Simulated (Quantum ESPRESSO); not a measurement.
# KF (Carobbiite): vibrational entropy S against temperature, fitted and tested on a withheld row

System: KF (Carobbiite), 1 K and 1 F in the cell, space group Fm-3m. Cell as run: a = 3.647, b = 3.647, c = 3.647 Å, angles 60.0, 60.0, 60.0°, 2 atoms. From the study “KF (Carobbiite): from the cell to the phonon bands”.

Method: DFT LDA, scalar-relativistic, plane waves, PseudoDojo norm-conserving pseudopotentials (Quantum ESPRESSO 7.5). Settings shared by all rows: cutoff 84 Ry, 8×8×8 k-mesh, fixed occupations, 4×4×4 q-mesh, acoustic sum rule “simple”, DOS mesh 15×15×15. These are harmonic frequencies at zero temperature: anharmonic shifts and linewidths and thermal expansion are left out.

Harmonic thermodynamic functions per atom, summed over the density of states scaled to three modes an atom; melting is ignored.

The table, with one value held back:

| temperature (K) | vibrational entropy S (J/mol-atom/K) |
| --- | --- |
| 0 | 0.00 |
| 50 | 2.25 |
| 100 | 9.29 |
| 200 | 22.22 |
| 300 | 31.37 |
| 400 | 38.19 |
| 500 | 43.59 |
| 600 | 48.05 |
| 700 | ? |
| 800 | 55.13 |
| 900 | 58.04 |
| 1000 | 60.66 |

**Question.** What vibrational entropy S should the row at temperature = 700 K hold? Fit a suitable law to the other rows.

**Law.** At high temperature the harmonic entropy is S = 3R [ln(T/θ₀) + 1] + b/T², with kθ₀ the geometric mean of ħω, so S − 3R ln T is a straight line in 1/T² (3R = 24.943 J/(mol K), T in K). Only rows from 300 K up are used. In symbols, S − 3R ln T = c0 + c1 (10⁴/T²), with vibrational entropy S in J/mol-atom/K.

**Fit.** Least squares on 7 rows: the means are 0.0399084 for 10⁴/T² and -111.426 for S − 3R ln T; the sums about the means are Sxx = 0.00797109 and Sxy = 0.0588092. So c1 = Sxy/Sxx = 7.3778 and c0 = -111.426 − c1 × 0.0399084 = -111.72.

| temperature (K) | 10⁴/T² | S − 3R ln T | computed | fit | computed − fit |
| --- | --- | --- | --- | --- | --- |
| 300 | 0.11111 | -110.9017 | 31.37 | 31.371 | -0.001 |
| 400 | 0.0625 | -111.2575 | 38.19 | 38.189 | 0.001 |
| 500 | 0.04 | -111.4235 | 43.59 | 43.589 | 0.001 |
| 600 | 0.027778 | -111.5112 | 48.05 | 48.046 | 0.004 |
| 800 | 0.015625 | -111.6069 | 55.13 | 55.132 | -0.002 |
| 900 | 0.012346 | -111.6349 | 58.04 | 58.046 | -0.006 |
| 1000 | 0.01 | -111.6429 | 60.66 | 60.657 | 0.003 |

The intercept is 3R (1 − ln θ₀), so θ₀ = exp(1 − c0/3R) = 240 K, or 167 cm⁻¹.

**Prediction.** At temperature = 700 K, 10⁴/T² = 0.020408, the fit gives S − 3R ln T = -111.5694, so the law predicts 51.837 J/mol-atom/K. The computed value is 51.84 J/mol-atom/K, within one unit of its last digit of the prediction. The row lies between fitted rows, so this is an interpolation.

Wall times in the study that this comes from, which may hold more runs than are used here (LDA, KF, 2 atoms, k-mesh 8×8×8, cutoff 84 Ry), on shared hosts:

| program | run | q-mesh | hardware | wall time |
| --- | --- | --- | --- | --- |
| Quantum ESPRESSO's pw.x | SCF | – | 4 MPI ranks of Arm Neoverse V2 | 6.4 s |
| Quantum ESPRESSO's ph.x | phonons by linear response | 4×4×4 | 4 MPI ranks of Arm Neoverse V2 | 40 min |
| Quantum ESPRESSO's matdyn.x | phonon density of states | 4×4×4 | 1 thread of Arm Neoverse V2 | 2.8 s |

Each time is that of one step. Some steps read the files of earlier runs, which need not all be listed here.

[Hosts, paths, dates, database ids (printed as entryN), source tags and the programs' standing remarks are cut or masked in the printed files.]
